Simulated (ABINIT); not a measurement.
# NaHO (R3m): G0W0 in ABINIT against the wavefunction cutoff in GW

Aim: move the wavefunction cutoff in GW of a G0W0 run on NaHO (R3m) over a wide range.

Main program and level: ABINIT 10.8.3; LDA and many-body steps on it, plane waves.

## Step 1: The starting structure

The structure is trigonal, space group R3m (No. 160). The conventional cell has a = 3.811 Å, b = 3.811 Å, c = 7.622 Å, α = 90.00°, β = 90.00°, γ = 120.00°. Na has 3 H at 2.26 Å and 6 O at 2.44 to 2.65 Å nearest. Nearest to H lie 1 O at 0.97 Å and 3 Na at 2.26 Å. Nearest to O lie 1 H at 0.97 Å and 6 Na at 2.44 to 2.65 Å. Farther neighbours and most contacts between anions are not listed.

The cell and positions are those that the Materials Project relaxed with its own functionals (PBE, PBE+U or r2SCAN), kept fixed.

## Step 2: Screening, 4×4×4 mesh, 21 bands, screening to 106.1 eV

This step: ABINIT 10.8.3; RPA screening on LDA, plane waves, norm-conserving pseudopotentials.

The RPA dielectric matrix is built and inverted for each q.

Input file run.abi:

```
acell 3*1.0 Angstrom
rprim 
  1.905653384186 1.100229494321 2.540512334809
  -1.905653384186 1.100229494321 2.540512334809
  -0.000000000000 -2.200458988704 2.540512334782
ntypat 3
znucl 11 1 8
natom 3
typat 1 2 3
xred 
  0.014030000000 0.014030000000 0.014030000000
  0.613306000000 0.613306000000 0.613306000000
  0.485869000000 0.485869000000 0.485869000000
pp_dirpath "pseudos"
pseudos "Na.upf, H.upf, O.upf"
ecut 38
ngkpt 4 4 4
nshiftk 1
shiftk 0 0 0
kptopt 1
chksymbreak 0
istwfk *1
occopt 1
irdwfk 1
optdriver 3
nband 21
ecuteps 3.9
inclvkb 2
awtr 1
symchi 1
ecutwfn 11.4
indata_prefix "in"
outdata_prefix "out"
tmpdata_prefix "tmp"
```

Command:

```console
$ OMP_NUM_THREADS=1 mpirun -n 4 abinit run.abi > log
```

Output:

```text
.Version 10.8.3 of ABINIT. v10.8.2 released Aug 2026.

 Symmetries : space group R3 m (#160); Bravais hR (rhombohedral)
[... echo of the input left out ...]
== DATASET  1 ==================================================================
-   mpi_nproc: 4, omp_nthreads: 1 (-1 if OMP is not activated)

--- !DatasetInfo
iteration_state: {dtset: 1, }
dimensions: {natom: 3, nkpt: 13, mband: 21, nsppol: 1, nspinor: 1, nspden: 1, mpw: 406, }
cutoff_energies: {ecut:  11.4, pawecutdg:  -1.0, }
electrons: {nelect:   1.60000000E+01, charge:   0.00000000E+00, occopt:   1.00000000E+00, tsmear:   1.00000000E-02, }

 SCREENING: Calculation of the susceptibility and dielectric matrices

 Based on a program developped by R.W. Godby, V. Olevano, G. Onida, and L. Reining.
 Incorporated in ABINIT by V. Olevano, G.-M. Rignanese, and M. Torrent.
.Using double precision arithmetic ; gwpc =  8

[... cell and pseudopotentials left out ...]
--------------------------------------------------------------------------------

 ==== K-mesh for the wavefunctions ====
 Number of points in the irreducible wedge :    13
[... list of points left out ...]
 Together with  6 symmetry operations and time-reversal symmetry
 yields    64 points in the full Brillouin Zone.

 ==== Q-mesh for the screening function ====
 Number of points in the irreducible wedge :    13
[... list of points left out ...]
 Together with  6 symmetry operations and time-reversal symmetry
 yields    64 points in the full Brillouin Zone.

 setmesh: FFT mesh size selected  =    15x   15x   15
          total number of points  =         3375

 vcoul_init : cutoff-mode = AUXILIARY_FUNCTION
 q-points for optical limit:   1
     1)      0.000010    0.000020    0.000030

- screening: taking advantage of time-reversal symmetry
- Maximum band index for partially occupied states nbvw = 8
- Remaining bands to be divided among processors   nbcw = 13
- Number of bands treated by each node ~3

 Number of electrons calculated from density =   15.6309; Expected =   16.0000
 average of density, n =  0.072475
 r_s =    1.4879
 omega_plasma =   25.9687 [eV]

 calculating chi0 at frequencies [eV] :
  1    0.000000E+00    0.000000E+00
  2    0.000000E+00    2.596869E+01

--------------------------------------------------------------------------------
  q-point number  1        q = ( 0.000000, 0.000000, 0.000000) [r.l.u.]
--------------------------------------------------------------------------------
[... chi0 elements left out ...]
 For q-point:  0.000010 0.000020 0.000030
  dielectric constant =   2.4520
  dielectric constant without local fields =   2.6615

  Average fulfillment of the sum rule on Im[epsilon] for q-point    1 :     16.35  [%]
[... wings left out ...]
  q-point number  2        q = ( 0.250000, 0.000000, 0.000000) [r.l.u.]
--------------------------------------------------------------------------------
[... chi0 elements left out ...]
  Average fulfillment of the sum rule on Im[epsilon] for q-point    2 :     34.30  [%]

 [... 11 further q-points ...]
```

It took 4.1 s on 4 MPI ranks of Arm Neoverse N1, shared host; peak memory 0.25 GiB; 16 s of CPU time.

Numbers from this step:

- ε∞ with local fields, on this mesh, along the program's q direction: 2.452
- the same without local fields: 2.662
- plasma frequency: 25.97 eV
- plane waves in the screening matrix: 77

Local fields lower ε∞ by 8 %. On a Γ-centred mesh this coarse the value itself is usually too large, while a short band sum pulls it down.

## Step 3: 11.4 Ha

This step: G0W0 on LDA, plane waves, norm-conserving pseudopotentials.

run.abi, as its differences from that of step 2:

```diff
@@ -24,8 +24,15 @@
 irdwfk 1
-optdriver 3
+optdriver 4
 nband 21
+gwcalctyp 0
+ecutsigx 11.4
+symsigma 1
+nkptgw 1
+kptgw 
+  0.0000000000 0.0000000000 0.0000000000
+bdgw 
+  7 11
 ecuteps 3.9
-inclvkb 2
-awtr 1
-symchi 1
+irdscr 1
+ppmodel 1
 ecutwfn 11.4
```

Output:

```text
.Version 10.8.3 of ABINIT. v10.8.2 released Aug 2026.

 Symmetries : space group R3 m (#160); Bravais hR (rhombohedral)
[... echo of the input left out ...]
== DATASET  1 ==================================================================
-   mpi_nproc: 4, omp_nthreads: 1 (-1 if OMP is not activated)

--- !DatasetInfo
iteration_state: {dtset: 1, }
dimensions: {natom: 3, nkpt: 13, mband: 21, nsppol: 1, nspinor: 1, nspden: 1, mpw: 406, }
cutoff_energies: {ecut:  11.4, pawecutdg:  -1.0, }
electrons: {nelect:   1.60000000E+01, charge:   0.00000000E+00, occopt:   1.00000000E+00, tsmear:   1.00000000E-02, }

 SIGMA: Calculation of the GW corrections

 Based on a program developped by R.W. Godby, V. Olevano, G. Onida, and L. Reining.
 Incorporated in ABINIT by V. Olevano, G.-M. Rignanese, and M. Torrent.
.Using double precision arithmetic ; gwpc =  8

[... cell and pseudopotentials left out ...]
--------------------------------------------------------------------------------

 ==== K-mesh for the wavefunctions ====
 Number of points in the irreducible wedge :    13
[... list of points left out ...]
 Together with  6 symmetry operations and time-reversal symmetry
 yields    64 points in the full Brillouin Zone.

 ==== Q-mesh for screening function ====
 Number of points in the irreducible wedge :    13
[... list of points left out ...]
 Together with  6 symmetry operations and time-reversal symmetry
 yields    64 points in the full Brillouin Zone.

 vcoul_init : cutoff-mode = AUXILIARY_FUNCTION
 q-points for optical limit:   1
     1)      0.000010    0.000020    0.000030
 setmesh: FFT mesh size selected  =    20x   20x   20
          total number of points  =         8000

 Number of electrons calculated from density =   15.6309; Expected =   16.0000
 average of density, n =  0.072475
 r_s =    1.4879
 omega_plasma =   25.9687 [eV]

 === KS Band Gaps ===
  >>>> For spin  1
   Minimum direct gap =   3.0749 [eV], located at k-point      :   0.0000  0.0000  0.0000
   Fundamental gap    =   3.0749 [eV], Top of valence bands at :   0.0000  0.0000  0.0000
                                       Bottom of conduction at :   0.0000  0.0000  0.0000
 SIGMA fundamental parameters:
 PLASMON POLE MODEL  1
 number of plane-waves for SigmaX                  391
 number of plane-waves for SigmaC and W             77
 number of plane-waves for wavefunctions           391
 number of bands                                    21
 number of independent spin polarizations            1
 number of spinorial components                      1
 number of k-points in IBZ                          13
 number of q-points in IBZ                          13
 number of symmetry operations                       6
 number of k-points in BZ                           64
 number of q-points in BZ                           64
 number of frequencies for dSigma/dE                 9
 frequency step for dSigma/dE [eV]                0.25
 number of omega for Sigma on real axis              0
 max omega for Sigma on real axis  [eV]           0.00
 zcut for avoiding poles [eV]                     0.10

 EPSILON^-1 parameters (SCR file):
 dimension of the eps^-1 matrix on file             77
 dimension of the eps^-1 matrix used                77
 number of plane-waves for wavefunctions           391
 number of bands                                    21
 number of q-points in IBZ                          13
 number of frequencies                               2
 number of real frequencies                          1
 number of imag frequencies                          1

 matrix elements of self-energy operator (all in [eV])

 Perturbative Calculation

--- !SelfEnergy_ee
iteration_state: {dtset: 1, }
kpoint     : [   0.000,    0.000,    0.000, ]
spin       : 1
KS_gap     :    3.075
QP_gap     :    5.950
Delta_QP_KS:    2.875
data: !SigmaeeData |
     Band     E0 <VxcDFT>   SigX SigC(E0)      Z dSigC/dE  Sig(E)    E-E0       E
        7  -0.702 -18.312 -23.718   4.278   0.793  -0.261 -19.206  -0.894  -1.596
        8  -0.702 -18.312 -23.718   4.278   0.793  -0.261 -19.206  -0.894  -1.596
        9   2.373 -10.142  -5.402  -2.447   0.864  -0.157  -8.161   1.981   4.354
       10  12.151  -7.807  -2.306  -2.886   0.870  -0.149  -5.532   2.275  14.426
       11  12.151  -7.807  -2.306  -2.886   0.870  -0.149  -5.532   2.275  14.426

== END DATASET(S) ==============================================================
================================================================================

 -outvars: echo values of variables after computation  --------
           etotal      0.0000000000E+00
            nband          21
             nkpt          13
          spgroup         160
 [... the other variables as echoed above ...]

 Calculation completed.
```

Run time: 2.9 s. Hardware: 4 MPI ranks; peak memory 0.07 GiB; 11 s of CPU time.

This step gave:

| Item | Value |
| --- | --- |
| G0W0 gap on the points computed | 5.95 eV |
| starting gap on the mesh | 3.075 eV |
| k of the valence top | 0, 0, 0 |
| k of the conduction bottom | 0, 0, 0 |
| Z at the valence top | 0.793 |
| Z at the conduction bottom | 0.864 |
| least direct G0W0 gap on the computed points | 5.95 eV |

## Step 4: Screening, 4×4×4 mesh, 21 bands, screening to 106.1 eV

This step: RPA screening on LDA, plane waves, norm-conserving pseudopotentials.

run.abi, as its differences from that of step 3:

```diff
@@ -24,16 +24,9 @@
 irdwfk 1
-optdriver 4
+optdriver 3
 nband 21
-gwcalctyp 0
-ecutsigx 11.4
-symsigma 1
-nkptgw 1
-kptgw 
-  0.0000000000 0.0000000000 0.0000000000
-bdgw 
-  7 11
 ecuteps 3.9
-irdscr 1
-ppmodel 1
-ecutwfn 11.4
+inclvkb 2
+awtr 1
+symchi 1
+ecutwfn 19
 indata_prefix "in"
```

Output:

```text
.Version 10.8.3 of ABINIT. v10.8.2 released Aug 2026.

 Symmetries : space group R3 m (#160); Bravais hR (rhombohedral)
[... echo of the input left out ...]
== DATASET  1 ==================================================================
-   mpi_nproc: 4, omp_nthreads: 1 (-1 if OMP is not activated)

--- !DatasetInfo
iteration_state: {dtset: 1, }
dimensions: {natom: 3, nkpt: 13, mband: 21, nsppol: 1, nspinor: 1, nspden: 1, mpw: 864, }
cutoff_energies: {ecut:  19.0, pawecutdg:  -1.0, }
electrons: {nelect:   1.60000000E+01, charge:   0.00000000E+00, occopt:   1.00000000E+00, tsmear:   1.00000000E-02, }

 SCREENING: Calculation of the susceptibility and dielectric matrices

 Based on a program developped by R.W. Godby, V. Olevano, G. Onida, and L. Reining.
 Incorporated in ABINIT by V. Olevano, G.-M. Rignanese, and M. Torrent.
.Using double precision arithmetic ; gwpc =  8

[... cell and pseudopotentials left out ...]
--------------------------------------------------------------------------------

 ==== K-mesh for the wavefunctions ====
 Number of points in the irreducible wedge :    13
[... list of points left out ...]
 Together with  6 symmetry operations and time-reversal symmetry
 yields    64 points in the full Brillouin Zone.

 ==== Q-mesh for the screening function ====
 Number of points in the irreducible wedge :    13
[... list of points left out ...]
 Together with  6 symmetry operations and time-reversal symmetry
 yields    64 points in the full Brillouin Zone.

 setmesh: FFT mesh size selected  =    18x   18x   18
          total number of points  =         5832

 vcoul_init : cutoff-mode = AUXILIARY_FUNCTION
 q-points for optical limit:   1
     1)      0.000010    0.000020    0.000030

- screening: taking advantage of time-reversal symmetry
- Maximum band index for partially occupied states nbvw = 8
- Remaining bands to be divided among processors   nbcw = 13
- Number of bands treated by each node ~3

 Number of electrons calculated from density =   15.9624; Expected =   16.0000
 average of density, n =  0.074012
 r_s =    1.4775
 omega_plasma =   26.2426 [eV]

 calculating chi0 at frequencies [eV] :
  1    0.000000E+00    0.000000E+00
  2    0.000000E+00    2.624257E+01

--------------------------------------------------------------------------------
  q-point number  1        q = ( 0.000000, 0.000000, 0.000000) [r.l.u.]
--------------------------------------------------------------------------------
[... chi0 elements left out ...]
 For q-point:  0.000010 0.000020 0.000030
  dielectric constant =   2.3564
  dielectric constant without local fields =   2.5560

  Average fulfillment of the sum rule on Im[epsilon] for q-point    1 :     16.72  [%]
[... wings left out ...]
  q-point number  2        q = ( 0.250000, 0.000000, 0.000000) [r.l.u.]
--------------------------------------------------------------------------------
[... chi0 elements left out ...]
  Average fulfillment of the sum rule on Im[epsilon] for q-point    2 :     33.61  [%]

 [... 11 further q-points ...]
```

The job ended after 5.7 s (4 MPI ranks; peak memory 0.3 GiB).

Numbers from this step:

```
ε∞ with local fields, on this mesh, along the program's q direction : 2.356
the same without local fields                                       : 2.556
plasma frequency                                                    : 26.24 eV
plane waves in the screening matrix                                 : 77
```

## Step 5: 19 Ha

The self-energy is evaluated for the states that the input lists, and the levels follow from it, in one-shot runs by the linearised quasiparticle equation.

This step: G0W0 on LDA, plane waves, norm-conserving pseudopotentials.

run.abi, as its differences from that of step 4:

```diff
@@ -24,8 +24,15 @@
 irdwfk 1
-optdriver 3
+optdriver 4
 nband 21
+gwcalctyp 0
+ecutsigx 19
+symsigma 1
+nkptgw 1
+kptgw 
+  0.0000000000 0.0000000000 0.0000000000
+bdgw 
+  7 11
 ecuteps 3.9
-inclvkb 2
-awtr 1
-symchi 1
+irdscr 1
+ppmodel 1
 ecutwfn 19
```

Output:

```text
.Version 10.8.3 of ABINIT. v10.8.2 released Aug 2026.

 Symmetries : space group R3 m (#160); Bravais hR (rhombohedral)
[... echo of the input left out ...]
== DATASET  1 ==================================================================
-   mpi_nproc: 4, omp_nthreads: 1 (-1 if OMP is not activated)

--- !DatasetInfo
iteration_state: {dtset: 1, }
dimensions: {natom: 3, nkpt: 13, mband: 21, nsppol: 1, nspinor: 1, nspden: 1, mpw: 864, }
cutoff_energies: {ecut:  19.0, pawecutdg:  -1.0, }
electrons: {nelect:   1.60000000E+01, charge:   0.00000000E+00, occopt:   1.00000000E+00, tsmear:   1.00000000E-02, }

 SIGMA: Calculation of the GW corrections

 Based on a program developped by R.W. Godby, V. Olevano, G. Onida, and L. Reining.
 Incorporated in ABINIT by V. Olevano, G.-M. Rignanese, and M. Torrent.
.Using double precision arithmetic ; gwpc =  8

[... cell and pseudopotentials left out ...]
--------------------------------------------------------------------------------

 ==== K-mesh for the wavefunctions ====
 Number of points in the irreducible wedge :    13
[... list of points left out ...]
 Together with  6 symmetry operations and time-reversal symmetry
 yields    64 points in the full Brillouin Zone.

 ==== Q-mesh for screening function ====
 Number of points in the irreducible wedge :    13
[... list of points left out ...]
 Together with  6 symmetry operations and time-reversal symmetry
 yields    64 points in the full Brillouin Zone.

 vcoul_init : cutoff-mode = AUXILIARY_FUNCTION
 q-points for optical limit:   1
     1)      0.000010    0.000020    0.000030
 setmesh: FFT mesh size selected  =    25x   25x   25
          total number of points  =        15625

 Number of electrons calculated from density =   15.9624; Expected =   16.0000
[...]
number of q-points in IBZ                          13
 number of symmetry operations                       6
 number of k-points in BZ                           64
 number of q-points in BZ                           64
 number of frequencies for dSigma/dE                 9
 frequency step for dSigma/dE [eV]                0.25
 number of omega for Sigma on real axis              0
 max omega for Sigma on real axis  [eV]           0.00
 zcut for avoiding poles [eV]                     0.10

 EPSILON^-1 parameters (SCR file):
 dimension of the eps^-1 matrix on file             77
 dimension of the eps^-1 matrix used                77
 number of plane-waves for wavefunctions           849
 number of bands                                    21
 number of q-points in IBZ                          13
 number of frequencies                               2
 number of real frequencies                          1
 number of imag frequencies                          1

 matrix elements of self-energy operator (all in [eV])

 Perturbative Calculation

--- !SelfEnergy_ee
iteration_state: {dtset: 1, }
kpoint     : [   0.000,    0.000,    0.000, ]
spin       : 1
KS_gap     :    3.075
QP_gap     :    6.015
Delta_QP_KS:    2.941
data: !SigmaeeData |
     Band     E0 <VxcDFT>   SigX SigC(E0)      Z dSigC/dE  Sig(E)    E-E0       E
        7  -0.702 -18.867 -24.702   4.478   0.786  -0.272 -19.934  -1.068  -1.770
        8  -0.702 -18.867 -24.702   4.478   0.786  -0.272 -19.934  -1.068  -1.770
        9   2.373 -10.259  -5.669  -2.424   0.865  -0.157  -8.387   1.873   4.245
       10  12.151  -7.759  -2.325  -2.876   0.864  -0.157  -5.548   2.210  14.361
       11  12.151  -7.759  -2.325  -2.876   0.864  -0.157  -5.548   2.210  14.361

== END DATASET(S) ==============================================================
================================================================================

 -outvars: echo values of variables after computation  --------
           etotal      0.0000000000E+00
            nband          21
             nkpt          13
          spgroup         160
 [... the other variables as echoed above ...]

 Calculation completed.
```

Elapsed: 3 s, on 4 MPI ranks; peak memory 0.26 GiB; 12 s of CPU time.

This step gave:

```yaml
g0w0_gap_on_the_points_computed: 6.015 eV
starting_gap_on_the_mesh: 3.075 eV
k_of_the_valence_top: 0, 0, 0
k_of_the_conduction_bottom: 0, 0, 0
z_at_the_valence_top: 0.786
z_at_the_conduction_bottom: 0.865
least_direct_g0w0_gap_on_the_computed_points: 6.015 eV
```

The gap on the mesh goes from 3.07 eV to 6.02 eV, a correction of +2.94 eV.

## Step 6: Screening, 4×4×4 mesh, 21 bands, screening to 106.1 eV

This step: RPA screening on LDA, plane waves, norm-conserving pseudopotentials.

run.abi, as its differences from that of step 5:

```diff
@@ -24,16 +24,9 @@
 irdwfk 1
-optdriver 4
+optdriver 3
 nband 21
-gwcalctyp 0
-ecutsigx 19
-symsigma 1
-nkptgw 1
-kptgw 
-  0.0000000000 0.0000000000 0.0000000000
-bdgw 
-  7 11
 ecuteps 3.9
-irdscr 1
-ppmodel 1
-ecutwfn 19
+inclvkb 2
+awtr 1
+symchi 1
+ecutwfn 28.5
 indata_prefix "in"
```

Output:

```text
.Version 10.8.3 of ABINIT. v10.8.2 released Aug 2026.

 Symmetries : space group R3 m (#160); Bravais hR (rhombohedral)
[... echo of the input left out ...]
== DATASET  1 ==================================================================
-   mpi_nproc: 4, omp_nthreads: 1 (-1 if OMP is not activated)

--- !DatasetInfo
iteration_state: {dtset: 1, }
dimensions: {natom: 3, nkpt: 13, mband: 21, nsppol: 1, nspinor: 1, nspden: 1, mpw: 1601, }
cutoff_energies: {ecut:  28.5, pawecutdg:  -1.0, }
[...]
--------------------------------------------------------------------------------
[... chi0 elements left out ...]
 For q-point:  0.000010 0.000020 0.000030
  dielectric constant =   2.3362
  dielectric constant without local fields =   2.5334

  Average fulfillment of the sum rule on Im[epsilon] for q-point    1 :     16.80  [%]
[... wings left out ...]
  q-point number  2        q = ( 0.250000, 0.000000, 0.000000) [r.l.u.]
--------------------------------------------------------------------------------
[... chi0 elements left out ...]
  Average fulfillment of the sum rule on Im[epsilon] for q-point    2 :     33.66  [%]

 [... 11 further q-points ...]
```

The job ended after 9.4 s (4 MPI ranks; peak memory 0.39 GiB; 38 s of CPU time).

Numbers from this step:

```yaml
eps_infinity_with_local_fields_on_this_mesh_along_the_program_s_q_direction: 2.336
the_same_without_local_fields: 2.533
plasma_frequency: 26.27 eV
plane_waves_in_the_screening_matrix: 77
```

(Continued in part 2 of 2.)

[Paths, hosts, dates, memory and timing lines, banners, echoed tables and standing remarks are left out of the program output.]

[Logs are printed without paths, hosts, clocks, repeated set-up lines and the standing remarks that a program may print on its own settings, such as how far it seeks lower states.]

[Runs of the session that timed out or met a known fault of the program may be left out.]

[Hosts, paths, dates, database ids (printed as entryN), source tags and the programs' standing remarks are cut or masked in the printed files.]

[G0W0 gaps are taken among the corrected bands and points alone; a level outside them can change the order at an edge.]

[Where the unnamed code stands beside ABINIT at settings called matched, ABINIT's density can come from a denser mesh and the files from another edition; pairs whose starting gaps differed by over 0.03 eV were left out, so agreement reads better than it is.]
